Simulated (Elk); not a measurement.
# Sb: what the settings do to the optical spectrum, part 2 of 2

Aim: to see which settings the spectrum of Sb depends on, and what each costs.

Elk 11.2.3 (patched build); DFT, LDA, all-electron APW+lo, Dirac cores, scalar-relativistic bands, independent-particle optical response without local fields.

So far. Step 5 (Functional PBE): The Drude plasma energy along the first axis goes from 2.76 to 2.77 eV, at 1.3 times the base run's time with the bands' step included (this step alone took 1.9 s, against 1.8 s). Step 7 (Functional TB-mBJ): The Drude plasma energy along the first axis goes from 2.76 to 2.53 eV, at 5.6 times the base run's time with the bands' step included (this step alone took 2.1 s, against 1.8 s).

## 9. Spin-orbit coupling, TB-mBJ

Spin-orbit coupling splits p, d and f bands, most on heavy atoms, and doubles the states to solve for.

This step: DFT, mBJ, all-electron APW+lo, Dirac cores, scalar-relativistic bands with second-variational spin-orbit coupling, independent-particle optical response without local fields (Elk 11.2.3 (patched build)).

elk.in

```
tasks
  121

optcomp
  1 1
  3 3

intraband
  .true.

xctype
  100 208 12

metagga
  .true.

nempty
  12

lorbcnd
  .true.

rgkmax
  7.0

spinorb
  .true.

cmagz
  .true.

swidth
  0.0055124

wplot
  400 100 0
  0.0 0.58799

sppath
  './'

avec
  4.070848017688 2.350305198842 7.101590776344
  -4.070848017688 2.350305198842 7.101590776344
  0.000000000000 -4.700610397684 7.101590776344

atoms
  1
  'Sb.in'
  2
  0.766510000000 0.766510000000 0.766510000000   0.000 0.000 0.000
  0.233490000000 0.233490000000 0.233490000000   0.000 0.000 0.000

ngridk
  9 9 9
```

Run with:

```sh
> OMP_NUM_THREADS=4 elk
```

Output:

```text
┌─────────────────────────────────┐
│ Elk code version 11.2.3 started │
└─────────────────────────────────┘

Info(readinput): parameters set by metagga option
 lmaxi : 2
 gmaxvr :    16.00000000
 nrmtscf :    3.000000000
 msmgmt : 4
 epspot :    1000000.000
 epsengy :   0.1000000000E-05
 rminall :   0.1000000000E-04

┌────────────────────┐
│ Current task : 121 │
└────────────────────┘

Warning(chksvso): spin-orbit splittings by the second variation are low [figures from our tests cut]: local-orbitals by j (lorbdm 7 and 8, zora) mend levels alone

Info(findsymcrys): atomic basis shift (lattice) :
  0.5000000000      0.5000000000      0.5000000000
See GEOMETRY.OUT for new atomic positions

Info(dielectric):
 dielectric tensor written to EPSILON_ij.OUT
 optical conductivity written to SIGMA_ij.OUT
 plasma frequency written to PLASMA_ij.OUT
 for components
  i = 1, j = 1
  i = 3, j = 3

┌──────────────────┐
│ Elk code stopped │
└──────────────────┘
```

Wall time 6.9 s (4 threads of Arm Neoverse V2, shared host); peak memory 0.05 GiB; 27 s of CPU time.

Numbers from this step:

| Quantity | Value |
| --- | --- |
| Drude plasma energy, first axis | 2.325 eV |

TB-mBJ gaps from this build of Elk lie 0.1 to 0.25 eV off published all-electron values in test cases.

The Im ε, E ∥ x has structure finer than the step of the table below, so its rows give means over 0.5 eV, whole bins alone (the curve runs from 0.32 to 16.0 eV). Peaks (eV: height): functional TB-mBJ 0.96: 95.4; spin-orbit coupling, TB-mBJ 1.00: 90.1.

The runs together, line E ∥ x. Table of Im ε, E ∥ x by photon energy; means over each step:

```
photon energy (eV)  functional TB-mBJ  spin-orbit coupling, TB-mBJ
               1.0               72.1                         70.3
               1.5               50.0                         50.8
               2.0               40.6                         39.8
               2.5               19.0                         19.1
               3.0               9.93                         10.0
               3.5               8.02                         8.40
               4.0               6.14                         6.22
               4.5               4.70                         4.85
               5.0               5.73                         5.80
               5.5               6.60                         6.16
               6.0               3.72                         3.96
               6.5               3.28                         3.43
               7.0               3.65                         3.49
               7.5               2.98                         3.02
               8.0               2.05                         2.06
               8.5               1.65                         1.66
               9.0               1.43                         1.46
               9.5               1.10                         1.12
              10.0               1.02                         1.01
              10.5              0.708                        0.735
              11.0              0.740                        0.740
              11.5              0.688                        0.700
              12.0              0.519                        0.530
              12.5              0.564                        0.559
              13.0              0.425                        0.437
              13.5              0.363                        0.368
              14.0              0.358                        0.357
              14.5              0.308                        0.318
              15.0              0.308                        0.302
              15.5              0.242                        0.248
```

Against “functional TB-mBJ”: The Drude plasma energy along the first axis goes from 2.53 to 2.32 eV, at 4.6 times that run's time with the bands' step included (this step alone took 6.9 s, against 2.1 s).

## 10. Runs side by side

Times include the step that made the bands; memory is that of the last step alone.

Times are for 4 threads of Arm Neoverse V2, shared host. Results by setting:

```
no.                          run  Drude plasma energy, first axis (eV)     time  memory (GiB)
  1        independent particles                                 2.759     13 s          0.04
  2               functional PBE                                 2.773     18 s          0.04
  3            functional TB-mBJ                                 2.528     75 s          0.05
  4  spin-orbit coupling, TB-mBJ                                 2.325  5.8 min          0.05
```

## 11. Outcome

| Quantity | Value |
| --- | --- |
| Drude plasma energy, first axis | 2.76 eV |

The Drude plasma energy along the first axis moves most in “functional TB-mBJ” (-8 %) and “spin-orbit coupling, TB-mBJ, against functional TB-mBJ” (-8 %). It changes by under 1 % in “functional PBE”. Along x the bare Drude plasma energy is 2.8 eV; Re ε first rises through zero at 0.27 eV, far lower, because interband transitions screen the carriers. Im ε is 56 there, so the loss peak at that energy is weak. Across the runs of step 10 the Drude plasma energy, first axis runs from 2.32 eV (spin-orbit coupling, TB-mBJ) to 2.77 eV (functional PBE), while the wall time spans a factor of 26. The carriers' damping of 0.15 eV is typed, not computed; at 0.8 eV the carriers give 2 % of Im ε along the first axis; the rest comes from the sum over bands, which at low energy also holds close bands and the noise of the mesh. Spin-orbit coupling is left out of the base run although heavy atoms are present. In the base run the sum runs over mesh points 0.20 Å⁻¹ apart with no interpolation, so peaks are partly noise of the mesh, and the Drude plasma energy, a sum over the Fermi surface, isn't converged.

[Machine, clock and banner lines and Python warnings are left out of the logs.]

[Logs are printed without paths, hosts, clocks, repeated set-up lines and the standing remarks that a program may print on its own settings, such as how far it seeks lower states.]

[Hosts, paths, dates, database ids (printed as entryN), source tags and the programs' standing remarks are cut or masked in the printed files.]
